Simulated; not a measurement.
# The substitutional impurity Bi_Zn in ZnS (F-43m) at charge 0

One charge state (0) of a substitutional impurity in ZnS (F-43m), run in a cell of 54 host atoms with 1 Zn taken out and 1 Bi put in.

Method: plane-wave PAW DFT, r2SCAN; relaxation and single points of a defect supercell.

### Step 1. The structure

The cell holds 54 atoms: 26 Zn, 27 S and 1 Bi. Its edges and angles: a = 11.435 Å, b = 11.435 Å, c = 11.435 Å, α = 60.0°, β = 60.0°, γ = 60.0°. It derives from ZnS (space group F-43m). Nearest the centre at fractional (0.667, 0.333, 0.667): Bi47 at 0.00 Å, S22 at 2.33 Å, S40 at 2.33 Å, S24 at 2.33 Å, S28 at 2.33 Å, Zn43 at 3.81 Å, Zn35 at 3.81 Å, Zn11 at 3.81 Å.

As a file:

```xyz
54
Lattice="0.0000 8.0855 8.0855 8.0855 0.0000 8.0855 8.0855 8.0855 0.0000" Properties=species:S:1:pos:R:3 pbc="T T T"
Zn    0.0000    0.0000    0.0000
S     4.0427    4.0427    4.0427
Zn    2.6952    2.6952    0.0000
S     6.7379    6.7379    4.0427
Zn    5.3903    5.3903    0.0000
S     9.4331    9.4331    4.0427
Zn    2.6952    0.0000    2.6952
S     6.7379    4.0427    6.7379
Zn    5.3903    2.6952    2.6952
S     9.4331    6.7379    6.7379
Zn    8.0855    5.3903    2.6952
S    12.1282    9.4331    6.7379
Zn    5.3903    0.0000    5.3903
S     9.4331    4.0427    9.4331
Zn    8.0855    2.6952    5.3903
S    12.1282    6.7379    9.4331
Zn   10.7806    5.3903    5.3903
S    14.8234    9.4331    9.4331
Zn    0.0000    2.6952    2.6952
S     4.0427    6.7379    6.7379
Zn    2.6952    5.3903    2.6952
S     6.7379    9.4331    6.7379
Zn    5.3903    8.0855    2.6952
S     9.4331   12.1282    6.7379
Zn    2.6952    2.6952    5.3903
S     6.7379    6.7379    9.4331
Zn    5.3903    5.3903    5.3903
S     9.4331    9.4331    9.4331
Zn    8.0855    8.0855    5.3903
S    12.1282   12.1282    9.4331
Zn    5.3903    2.6952    8.0855
S     9.4331    6.7379   12.1282
Zn    8.0855    5.3903    8.0855
S    12.1282    9.4331   12.1282
Zn   10.7806    8.0855    8.0855
S    14.8234   12.1282   12.1282
Zn    0.0000    5.3903    5.3903
S     4.0427    9.4331    9.4331
Zn    2.6952    8.0855    5.3903
S     6.7379   12.1282    9.4331
Zn    5.3903   10.7806    5.3903
S     9.4331   14.8234    9.4331
Zn    2.6952    5.3903    8.0855
S     6.7379    9.4331   12.1282
Zn    5.3903    8.0855    8.0855
S     9.4331   12.1282   12.1282
Bi    8.0855   10.7806    8.0855
S    12.1282   14.8234   12.1282
Zn    5.3903    5.3903   10.7806
S     9.4331    9.4331   14.8234
Zn    8.0855    8.0855   10.7806
S    12.1282   12.1282   14.8234
Zn   10.7806   10.7806   10.7806
S    14.8234   14.8234   14.8234
```

Screening for the image-charge correction: ε∞ = 6.09, ε0 = 9.21, computed on the host (DFPT, PBEsol, on the r2SCAN cell), and a cell off the functional's own equilibrium shifts the ionic part.

The cell's shortest repeat is 11.4 Å.

The run is spin-polarised, with the moment locked to 1 μB.

### Step 2. Relaxing the atoms, r2SCAN

Random displacements of about 0.05 Å break the site symmetry at the start, so that the relaxation can reach a distorted minimum if there is one. Forces are taken at one point at (¼, ¼, ¼). The electron count is odd, so at least one spin is unpaired; this run locks the moment at 1 μB.

q0_M1.relax/input.yaml reads:

```yaml
crystal:
  lattice:
    - [0.0, 2.69516123, 2.69516123]
    - [2.69516123, 0.0, 2.69516123]
    - [2.69516123, 2.69516123, 0.0]
  atoms:
    - { symbol: Zn, position: [0.0, 0.0, 0.0] }
    - { symbol: S, position: [0.75, 0.75, 0.75] }
  supercell: [3, 3, 3]
  defects: [{ substitution: { at: 46, symbol: Bi } }]
basis:
  ecutwfc: 500
  xc_grid: 2
hamiltonian:
  xc: r2scan
  pseudopotentials: { kind: paw, paw: { folder: soft_1 } }
kpoints:
  mp_grid: { grid: [1, 1, 1], shift: [0.25, 0.25, 0.25] }
magnetization:
  spin_polarized: true
  initial_magnetization: 1
  spin_locking: { lock_magnetization: hard }
scf:
  occupations: { method: fixed }
  max_iter: 80
output:
  forces: true
  charged_corrections: { epsilon: 6.09, static_epsilon: 9.21 }
relax:
  f_tol: 0.02
  max_steps: 80
  random_displacement: { amplitude: 0.05, seed: 9567 }
checkpoint:
  write: "../q0_M1.relax.run"
  compress: false
  write_wavefunctions: true
  write_every: 100000
```

Launch:

```console
dft run input.yaml --threads 4 --pin off --max-ram 15073MiB --backend cpu --events-out ev --progress --plain --runs-dir out
```

Numbers of over 12 decimals in the logs are rounded to 6 here.

What it wrote:

```text
[... repeated set-up lines and file paths are left out, and long positions are rounded to six places ...]
Warning: This run holds its total moment fixed (magnetization.spin_locking.lock_magnetization: hard) and mixes its density by anderson or broyden (scf.mixing.algorithm, typed or taken by auto). [...]
Engine: dft, x86_64-unknown-linux-gnu
Pseudopotentials: kind: paw
Pseudopotential: Zn, paw, valence charge 12, recommended cutoff 500 eV (meta_gga), soft_1/Zn.paw
Pseudopotential: S, paw, valence charge 6, recommended cutoff 500 eV (meta_gga), soft_1/S.paw
Pseudopotential: Bi, paw, valence charge 15, recommended cutoff 500 eV (meta_gga), soft_1/Bi.paw
Functional definition: r2SCAN
  parameter k0 = 0.174
  parameter k1 = 0.065
  parameter a1 = 4.9479
  exchange = r2scan_x(k0 = k0, k1 = k1, a1 = a1)
  correlation = r2scan_c
Crystal: 54 atoms, lattice volume = 1057.178 Å³
Basis set: ecut = 500 eV, 26813 PW (Γ), exchange–correlation on 180×180×180 points (8 copies of the dense FFT grid, shifted against one another)
Bands: 299, of which v1, the nominal top of the filled ones, is band 245 counted from 1 (244 counted from 0)
Symmetry: 1 space group operations
k-points: 1
Non-local potential: Zn, projectors of the file, l = 0: 2, l = 1: 2, l = 2: 3, l = 3: 1
Non-local potential: S, projectors of the file, l = 0: 2, l = 1: 2, l = 2: 1
Non-local potential: Bi, projectors of the file, l = 0: 2, l = 1: 2, l = 2: 2, l = 3: 1
PAW form: soft (Blöchl's): semilocal exchange-correlation on the pseudo side does not see the compensation charge
PAW frozen core: Zn, regenerated for the run's functional (the file was generated under x = pbe(κ = 0.804, μ = 0.219515), c = pbe(β = 0.066725))
PAW frozen core: S, regenerated for the run's functional (the file was generated under x = pbe(κ = 0.804, μ = 0.219515), c = pbe(β = 0.066725))
PAW frozen core: Bi, regenerated for the run's functional (the file was generated under x = pbe(κ = 0.804, μ = 0.219515), c = pbe(β = 0.066725))
PAW one-centre angular grid: Zn, 590 points (default); XC on 160 Gauss nodes
PAW one-centre angular grid: S, 302 points (default); XC on 160 Gauss nodes
PAW one-centre angular grid: Bi, 590 points (default); XC on 160 Gauss nodes
Initial density: superposition of atomic densities (chi_scale 0.1, normalization cell, long waves kept (reshape's long-wave potential 0.18 eV rms))
Starting moments: Σ|m| = 1 μB on 54 of 54 sites
Initial wavefunctions: pseudopotential atomic-orbital guess
Functional: x = r2scan, c = r2scan; τ floored in thin density (d = 2e-4 eV/Å³)
SCF iter   1: F=—  HF=-123383.708595 eV  |F-HF|=—  |Δ(HF+E_count)|=         —  Δρ=2.83e-2 (↑2.61e-2 ↓2.83e-2)  dr2=2.28e1  dr2_τ=1.11e-1  dr2_m=1.62e-2  M=1.000 μB ∫|m|=1.002 μB  β_m=1.20  ethr=3.10e-3  ⟨swp⟩=5.0  Hψ=2196  notcnv=0  defer=94
preconditioner: auto → Resta (q_TF=auto, 2.399 Å⁻¹)  ε∞=5.2  [insulator: Δε(μ)=0.638 eV  Ē_g=12.275 eV  n_scr=258 (ndim 8)  ℏωp=25.3 eV  f_vac=0.000  ε∞_Penn≈5.2]
spin=Collinear: Resta preconditioning applied to the charge; magnetization (m = ρ↑ − ρ↓) channel mixes plain (no charge-response kernel on spin).
SCF iter   2: F=—  HF=-123381.186354 eV  |F-HF|=—  |Δ(HF+E_count)|=    2.52e0  Δρ=1.57e-2 (↑1.57e-2 ↓1.55e-2)  dr2=9.28e0  dr2_τ=1.30e-2  dr2_m=2.80e-4  M=1.000 μB ∫|m|=1.043 μB  β_m=1.20  ethr=3.10e-3  ⟨swp⟩=3.0  Hψ=1090  notcnv=0  defer=102  κ⁻¹=1.0e0(r=1)
SCF iter   3: F=—  HF=-123380.389289 eV  |F-HF|=—  |Δ(HF+E_count)|=   7.97e-1  Δρ=5.46e-3 (↑5.46e-3 ↓5.42e-3)  dr2=1.41e0  dr2_τ=3.37e-3  dr2_m=1.10e-3  M=1.000 μB ∫|m|=1.071 μB  β_m=1.20  ethr=1.90e-3  ⟨swp⟩=4.0  Hψ=989  notcnv=0  defer=104  κ⁻¹=3.2e-2(r=2)
SCF iter   4: F=—  HF=-123380.350565 eV  |F-HF|=—  |Δ(HF+E_count)|=   3.87e-2  Δρ=2.64e-3 (↑2.64e-3 ↓2.35e-3)  dr2=3.30e-1  dr2_τ=1.51e-3  dr2_m=6.62e-3  M=1.000 μB ∫|m|=1.079 μB  β_m=1.20  ethr=2.89e-4  ⟨swp⟩=3.5  Hψ=1205  notcnv=0  defer=104  κ⁻¹=7.9e-3(r=3)
SCF iter   5: F=—  HF=-123380.371643 eV  |F-HF|=—  |Δ(HF+E_count)|=   2.11e-2  Δρ=2.41e-3 (↑2.41e-3 ↓1.91e-3)  dr2=3.24e-1  dr2_τ=7.94e-4  dr2_m=3.27e-3  M=1.000 μB ∫|m|=1.076 μB  β_m=1.20  ethr=6.76e-5  ⟨swp⟩=3.5  Hψ=986  notcnv=0  defer=105  κ⁻¹=1.4e-3(r=4)
SCF iter   6: F=—  HF=-123380.371463 eV  |F-HF|=—  |Δ(HF+E_count)|=   1.80e-4  Δρ=2.12e-3 (↑2.12e-3 ↓1.79e-3)  dr2=2.65e-1  dr2_τ=5.74e-4  dr2_m=1.66e-3  M=1.000 μB ∫|m|=1.076 μB  β_m=1.20  ethr=6.62e-5  ⟨swp⟩=3.0  Hψ=507  notcnv=0  defer=105  κ⁻¹=2.7e-4(r=5)
SCF iter   7: F=—  HF=-123380.408287 eV  |F-HF|=—  |Δ(HF+E_count)|=   3.68e-2  Δρ=1.94e-3 (↑1.94e-3 ↓5.54e-4)  dr2=2.31e-1  dr2_τ=8.29e-4  dr2_m=8.34e-3  M=1.000 μB ∫|m|=1.082 μB  β_m=1.20  ethr=5.41e-5  ⟨swp⟩=5.0  Hψ=1006  notcnv=0  defer=105  κ⁻¹=2.9e-5(r=6)
SCF iter   8: F=—  HF=-123380.397112 eV  |F-HF|=—  |Δ(HF+E_count)|=   1.12e-2  Δρ=1.08e-3 (↑1.08e-3 ↓5.22e-4)  dr2=6.74e-2  dr2_τ=2.47e-4  dr2_m=2.19e-3  M=1.000 μB ∫|m|=1.077 μB  β_m=1.20  ethr=4.73e-5  ⟨swp⟩=3.0  Hψ=876  notcnv=0  defer=105  κ⁻¹=2.8e-5(r=7)
SCF iter   9: F=—  HF=-123380.394928 eV  |F-HF|=—  |Δ(HF+E_count)|=   2.18e-3  Δρ=3.45e-4 (↑3.45e-4 ↓3.26e-4)  dr2=5.30e-3  dr2_τ=1.87e-5  dr2_m=4.54e-5  M=1.000 μB ∫|m|=1.078 μB  β_m=1.20  ethr=1.38e-5  ⟨swp⟩=4.5  Hψ=1000  notcnv=0  defer=105  κ⁻¹=2.4e-5(r=8)
SCF iter  10: F=—  HF=-123380.395668 eV  |F-HF|=—  |Δ(HF+E_count)|=   7.40e-4  Δρ=2.05e-4 (↑2.05e-4 ↓1.44e-4)  dr2=2.08e-3  dr2_τ=8.44e-6  dr2_m=4.82e-5  M=1.000 μB ∫|m|=1.072 μB  β_m=1.20  ethr=1.08e-6  ⟨swp⟩=2.0  Hψ=1081  notcnv=0  defer=105  κ⁻¹=2.9e-5(r=8)
SCF iter  11: F=—  HF=-123380.396001 eV  |F-HF|=—  |Δ(HF+E_count)|=   3.32e-4  Δρ=1.05e-4 (↑1.05e-4 ↓9.54e-5)  dr2=3.81e-4  dr2_τ=1.72e-6  dr2_m=3.83e-6  M=1.000 μB ∫|m|=1.072 μB  β_m=1.20  ethr=4.25e-7  ⟨swp⟩=2.0  Hψ=982  notcnv=0  defer=105  κ⁻¹=4.0e-5(r=8)
SCF iter  12: F=—  HF=-123380.396260 eV  |F-HF|=—  |Δ(HF+E_count)|=   2.59e-4  Δρ=5.60e-5 (↑5.60e-5 ↓5.28e-5)  dr2=1.38e-4  dr2_τ=3.97e-7  dr2_m=1.23e-6  M=1.000 μB ∫|m|=1.072 μB  β_m=1.20  ethr=7.79e-8  ⟨swp⟩=2.0  Hψ=953  notcnv=0  defer=105  κ⁻¹=2.4e-5(r=8)
SCF iter  13: F=—  HF=-123380.396305 eV  |F-HF|=—  |Δ(HF+E_count)|=   4.58e-5  Δρ=5.95e-5 (↑5.95e-5 ↓2.63e-5)  dr2=2.31e-4  dr2_τ=7.17e-7  dr2_m=6.40e-6  M=1.000 μB ∫|m|=1.072 μB  β_m=1.20  ethr=2.82e-8  ⟨swp⟩=2.0  Hψ=987  notcnv=0  defer=105  κ⁻¹=1.2e-5(r=8)
SCF iter  14: F=—  HF=-123380.396282 eV  |F-HF|=—  |Δ(HF+E_count)|=   2.38e-5  Δρ=1.31e-5 (↑1.31e-5 ↓9.61e-6)  dr2=8.12e-6  dr2_τ=3.68e-8  dr2_m=2.60e-7  M=1.000 μB ∫|m|=1.072 μB  β_m=1.20  ethr=2.04e-9  ⟨swp⟩=3.0  Hψ=2528  notcnv=0  κ⁻¹=3.1e-6(r=8)
[...]
SCF iter   1: F=—  HF=-123384.619499 eV  |F-HF|=—  |Δ(HF+E_count)|=         —  Δρ=2.28e-4 (↑2.12e-4 ↓2.28e-4)  dr2=1.06e-3  dr2_τ=1.67e-3  dr2_m=2.18e-5  M=1.000 μB ∫|m|=1.142 μB  β_m=1.20  ethr=2.08e-6  ⟨swp⟩=5.5  Hψ=1533  notcnv=0  defer=105
SCF iter   2: F=—  HF=-123384.625508 eV  |F-HF|=—  |Δ(HF+E_count)|=   6.01e-3  Δρ=1.56e-4 (↑1.56e-4 ↓1.52e-4)  dr2=4.23e-4  dr2_τ=2.27e-6  dr2_m=9.49e-7  M=1.000 μB ∫|m|=1.142 μB  β_m=1.20  ethr=2.16e-7  ⟨swp⟩=3.0  Hψ=1495  notcnv=0  defer=105  κ⁻¹=1.0e0(r=1)
SCF iter   3: F=—  HF=-123384.625551 eV  |F-HF|=—  |Δ(HF+E_count)|=   4.34e-5  Δρ=1.09e-4 (↑1.08e-4 ↓1.09e-4)  dr2=2.18e-4  dr2_τ=9.28e-7  dr2_m=4.23e-8  M=1.000 μB ∫|m|=1.142 μB  β_m=1.20  ethr=8.64e-8  ⟨swp⟩=2.0  Hψ=711  notcnv=0  defer=103  κ⁻¹=1.8e-2(r=2)
SCF iter   4: F=—  HF=-123384.625617 eV  |F-HF|=—  |Δ(HF+E_count)|=   6.60e-5  Δρ=1.94e-5 (↑1.63e-5 ↓1.94e-5)  dr2=1.65e-5  dr2_τ=4.22e-8  dr2_m=1.87e-7  M=1.000 μB ∫|m|=1.142 μB  β_m=1.20  ethr=4.46e-8  ⟨swp⟩=2.0  Hψ=986  notcnv=0  defer=102  κ⁻¹=9.7e-4(r=3)
SCF iter   5: F=—  HF=-123384.626276 eV  |F-HF|=—  |Δ(HF+E_count)|=   6.59e-4  Δρ=1.23e-5 (↑1.23e-5 ↓1.18e-5)  dr2=8.45e-6  dr2_τ=1.67e-8  dr2_m=1.89e-8  M=1.000 μB ∫|m|=1.142 μB  β_m=1.20  ethr=3.38e-9  ⟨swp⟩=2.0  Hψ=980  notcnv=0  defer=101  κ⁻¹=7.2e-4(r=4)
SCF iter   6: F=—  HF=-123384.626277 eV  |F-HF|=—  |Δ(HF+E_count)|=   1.10e-6  Δρ=3.77e-6 (↑3.51e-6 ↓3.77e-6)  dr2=6.26e-7  dr2_τ=3.76e-9  dr2_m=2.82e-8  M=1.000 μB ∫|m|=1.142 μB  β_m=1.20  ethr=1.73e-9  ⟨swp⟩=2.0  Hψ=986  notcnv=0  defer=101  κ⁻¹=1.5e-4(r=5)
SCF iter   7: F=—  HF=-123384.626277 eV  |F-HF|=—  |Δ(HF+E_count)|=   1.91e-7  Δρ=2.38e-6 (↑2.30e-6 ↓2.38e-6)  dr2=2.36e-7  dr2_τ=7.52e-10  dr2_m=2.58e-9  M=1.000 μB ∫|m|=1.142 μB  β_m=1.20  ethr=1.28e-10  ⟨swp⟩=2.0  Hψ=985  notcnv=0  defer=101  κ⁻¹=3.3e-5(r=6)
SCF iter   8: F=—  HF=-123384.626278 eV  |F-HF|=—  |Δ(HF+E_count)|=   1.06e-7  Δρ=1.09e-6 (↑1.09e-6 ↓1.05e-6)  dr2=4.65e-8  dr2_τ=1.98e-10  dr2_m=9.54e-10  M=1.000 μB ∫|m|=1.142 μB  β_m=1.20  ethr=2.04e-11  ⟨swp⟩=4.5  Hψ=2222  notcnv=0  κ⁻¹=8.4e-6(r=7)
SCF iter   9: F=-123384.626278 eV  HF=-123384.626278 eV  |F-HF|=5.18e-9  |Δ(HF+E_count)|=   3.27e-8  Δρ=5.73e-7 (↑5.42e-7 ↓5.73e-7)  dr2=1.38e-8  dr2_τ=4.89e-11  dr2_m=2.30e-10  M=1.000 μB ∫|m|=1.142 μB  ethr=9.51e-12  ⟨swp⟩=3.0  Hψ=1584  notcnv=0
SCF 9 converged in 9 iterations: F = -123384.626278 eV  dr2 = 1.38e-8
relax step   9: F+E_penalty+E_count = -123384.62627755 eV  Δ(F+E_penalty+E_count) = -9.720e-4 eV  max|allowed force component| = 1.783e-2 eV/Å  Δτ_max = 0.0124 Å  (9 SCF iters, accepted)
NSCF: frozen V_eff on 1 k-points
the band table was solved once a step of the walk had ended and its energy, with any forces and stress, was formed, with the checks that follow a solve (2663 applications of the Hamiltonian). They found nothing against the state; [...]
iter 1 solved again at ethr=2.82e-12 eV; its pass at ethr=3.10e-3 eV (dr2=1.38e-8 eV) is discarded
SCF iter   1: F=—  HF=-123384.626278 eV  |F-HF|=—  |Δ(HF+E_count)|=         —  Δρ=5.73e-7 (↑5.42e-7 ↓5.73e-7)  dr2=1.38e-8  dr2_τ=4.89e-11  dr2_m=2.31e-10  M=1.000 μB ∫|m|=1.142 μB  β_m=1.20  ethr=2.82e-12  ⟨swp⟩=2.0  Hψ=2110  notcnv=0
SCF iter   2: F=-123384.626278 eV  HF=-123384.626278 eV  |F-HF|=3.29e-9  |Δ(HF+E_count)|=   3.41e-9  Δρ=4.25e-7 (↑4.25e-7 ↓4.25e-7)  dr2=8.74e-9  dr2_τ=2.41e-11  dr2_m=2.26e-11  M=1.000 μB ∫|m|=1.142 μB  ethr=2.82e-12  ⟨swp⟩=3.0  Hψ=1520  notcnv=0
SCF 10 converged in 2 iterations: F = -123384.626278 eV  dr2 = 8.74e-9
NSCF: frozen V_eff on 1 k-points
the band table was solved once a step of the walk had ended and its energy, with any forces and stress, was formed, with the checks that follow a solve (1831 applications of the Hamiltonian). They found nothing against the state; [...]
SCF converged after 2 iterations
Stability not checked: this state was not tested for a lower state beside it, because the mixer in use, unlike msr1, does not test its closes by its own steps (another_mixer; see scf.mixing.algorithm and scf.lower_state_search)
Magnetization: 1.0000 μB (245.0000 up, 244.0000 down)
Absolute magnetization: 1.1527 μB (∫|ρ↑−ρ↓|, with the PAW one-centre terms)
Spin contamination: 0.0050 ħ² per cell (⟨S²⟩ above its minimum at these occupations)
Per-site moments (μB) at R_I (Å): [(0.000899542, 0.961470), (-0.000691484, 0.948902), (1.0529596665509864e-6, 0.960837), [... 51 left out ...]
Free energy (F): -123384.626278 eV
Harris-Foulkes:  -123384.626278 eV  (|F-HF|=3.29e-9)
Internal energy: -123384.626278 eV  (E = F + TS)
E sigma→0 (E₀):  -123384.626278 eV
Fermi energy:    7.655077 (↑ 7.655077, ↓ 5.826896) eV
--- Per-component energies (eV) ---
  E_band       = -82.266562
  E_kinetic    = 6930.127204
  E_local      = -60407.398094  (includes V_loc(G=0)·N_el)
  E_nonlocal   = 22825.064497
  E_hartree    = 23096.795840
  E_xc         = -4236.119538
  E_vxc        = -3894.686715  (∫ρ·V_xc dr)
  E_paw        = -77172.286269  (= ΣΔE_a)
  E_vpaw       = -11920.023223  (= ΣTr[D̂ρ^β])
  E_aug_tail   = 0.001982  (compensation charges beyond the density's cutoff)
  E_vtau       = 191.056448  (kinetic-family band-sum trace: ∫τ·v_τ [+ j·A + Jᵃ·Aᵃ] dr)
  E_ewald      = -34413.975522
  E_core_change = -6.836378  (= ΣΔE_core)
  E_smearing   = -0.000000  (= −TS)
  E_closure    = -0.000000  (closes the sum)
  Σ components = -123384.626278   (vs F -123384.626278, Δ=0.00e0)
--- Forces (eV/Å), atoms counted from 1 ---
  atom   1  Zn    -0.00359050    -0.00290034    -0.00012083
  atom   2  S      0.01118504     0.00036608    -0.00316974
  [... 8 atoms left out ...]
  atom  11  Zn     0.00141748     0.00099878    -0.00432835
  [... 10 atoms left out ...]
  atom  22  S      0.01188202    -0.00060765     0.00616652
  [... 1 atom left out ...]
  atom  24  S     -0.00838611    -0.00380601     0.00813495
  atom  25  Zn    -0.00662830     0.00469019     0.00222563
  [... 2 atoms left out ...]
  atom  28  S     -0.00018708    -0.00677178     0.00271864
  [... 6 atoms left out ...]
  atom  35  Zn    -0.00556823     0.00116393    -0.00353105
  [... 4 atoms left out ...]
  atom  40  S      0.00518192    -0.00259774    -0.00464321
  [... 2 atoms left out ...]
  atom  43  Zn    -0.00419967     0.00154073    -0.00099590
  [... 3 atoms left out ...]
  atom  47  Bi     0.00251166     0.00157057     0.00763743
  [... 5 atoms left out ...]
  atom  53  Zn     0.00592403     0.00220950     0.00457065
  [... 1 atom left out ...]
  max |Σ_I F_I| component: 1.31e-3 eV/Å
--- Band table (eV) ---
  k-point 0 ↑: bands = ["-16.6482", "-16.6474", "-16.5042", "-16.5019", [... 291 left out ...] "13.0075", "13.0117", "13.1188", "13.1190"]
  k-point 0 ↓: bands = ["-16.6309", "-16.6300", "-16.3947", "-16.3924", [... 291 left out ...] "13.0258", "13.0292", "13.1281", "13.1283"]
--- Relaxed structure (9 steps of the walk, 9 accepted, 0 SCFs on fresh bases) ---
  F+E_penalty+E_count = -123384.62627755 eV   max|allowed force component| = 1.783e-2 eV/Å
  atoms:
    - { symbol: Zn, position: [-0.000731, -0.002720, -0.000473] }
    - { symbol: S, position: [0.251000, 0.247834, 0.251137] }
    [... 8 atoms left out ...]
    - { symbol: Zn, position: [0.008869, 0.331589, 0.665594] }
    [... 10 atoms left out ...]
    - { symbol: S, position: [0.583591, 0.249697, 0.583685] }
    [... 1 atom left out ...]
    - { symbol: S, position: [0.564132, 0.230480, 0.965151] }
    - { symbol: Zn, position: [0.321291, 0.332356, 0.005095] }
    [... 2 atoms left out ...]
    - { symbol: S, position: [0.565229, 0.628024, 0.565427] }
    [... 6 atoms left out ...]
    - { symbol: Zn, position: [0.321877, 0.670567, 0.666232] }
    [... 4 atoms left out ...]
    - { symbol: S, position: [0.964429, 0.230612, 0.564519] }
    [... 2 atoms left out ...]
    - { symbol: Zn, position: [0.665469, 0.331663, 0.009068] }
    [... 3 atoms left out ...]
    - { symbol: Bi, position: [0.692135, 0.356129, 0.692817] }
    [... 5 atoms left out ...]
    - { symbol: Zn, position: [0.665490, 0.674273, 0.665623] }
    [... 1 atom left out ...]
```

Wall time 8.8 min (4 threads of Intel Xeon Platinum 8259CL at 2.50GHz (Skylake/Cascade Lake), shared host); peak memory 5.1 GiB.

Relaxation path:

| step | energy less that of the first step (eV) | largest force component (eV/Å) |
| --- | --- | --- |
| 1 | 0.0000 | 3.6971 |
| 2 | -2.7681 | 1.5914 |
| 3 | -3.9256 | 0.6666 |
| 4 | -4.1175 | 0.2700 |
| 5 | -4.1826 | 0.1795 |
| 6 | -4.2071 | 0.3633 |
| 7 | -4.2290 | 0.0459 |
| 8 | -4.2290 | 0.0462 |
| 9 | -4.2300 | 0.0178 |

The atoms that moved most (Å, from the sites as typed, ahead of the random displacement, the mean shift of all atoms taken out):

| atom | dx | dy | dz | length |
| --- | --- | --- | --- | --- |
| Bi47 | 0.399 | 0.415 | 0.396 | 0.699 |
| S24 | 0.238 | 0.235 | -0.308 | 0.454 |
| S40 | -0.305 | 0.232 | 0.235 | 0.450 |
| S28 | 0.220 | -0.293 | 0.220 | 0.428 |
| Zn25 | 0.037 | -0.058 | -0.100 | 0.121 |
| Zn9 | -0.100 | -0.058 | 0.036 | 0.121 |
| Zn37 | -0.053 | 0.036 | -0.102 | 0.120 |
| Zn5 | -0.102 | 0.036 | -0.053 | 0.120 |

The largest force component ends at 0.0178 eV/Å, within the tolerance of 0.02 eV/Å. The energy fell by 4.23 eV, counted from the randomly displaced start.

Neighbours of Bi47 at the end:

| atom | distance (Å) |
| --- | --- |
| S28 | 2.640 |
| S24 | 2.641 |
| S40 | 2.641 |
| S22 | 3.026 |
| Zn43 | 3.349 |
| Zn11 | 3.352 |
| Zn53 | 3.358 |
| S42 | 3.844 |
| S30 | 3.854 |
| S46 | 3.857 |

(Part 1 of 2 ends here.)

[Logs are printed without paths, hosts, clocks, repeated set-up lines and the standing remarks that a program may print on its own settings, such as how far it seeks lower states.]

[Hosts, paths, dates, database ids (printed as entryN), source tags and the programs' standing remarks are cut or masked in the printed files.]

[A defect's name tells the site on which it was built; relaxed atoms can leave that site.]

[For some hosts the program warned that the k-mesh of the response run may be too coarse for force constants and the static dielectric constant; such warnings are not shown here.]
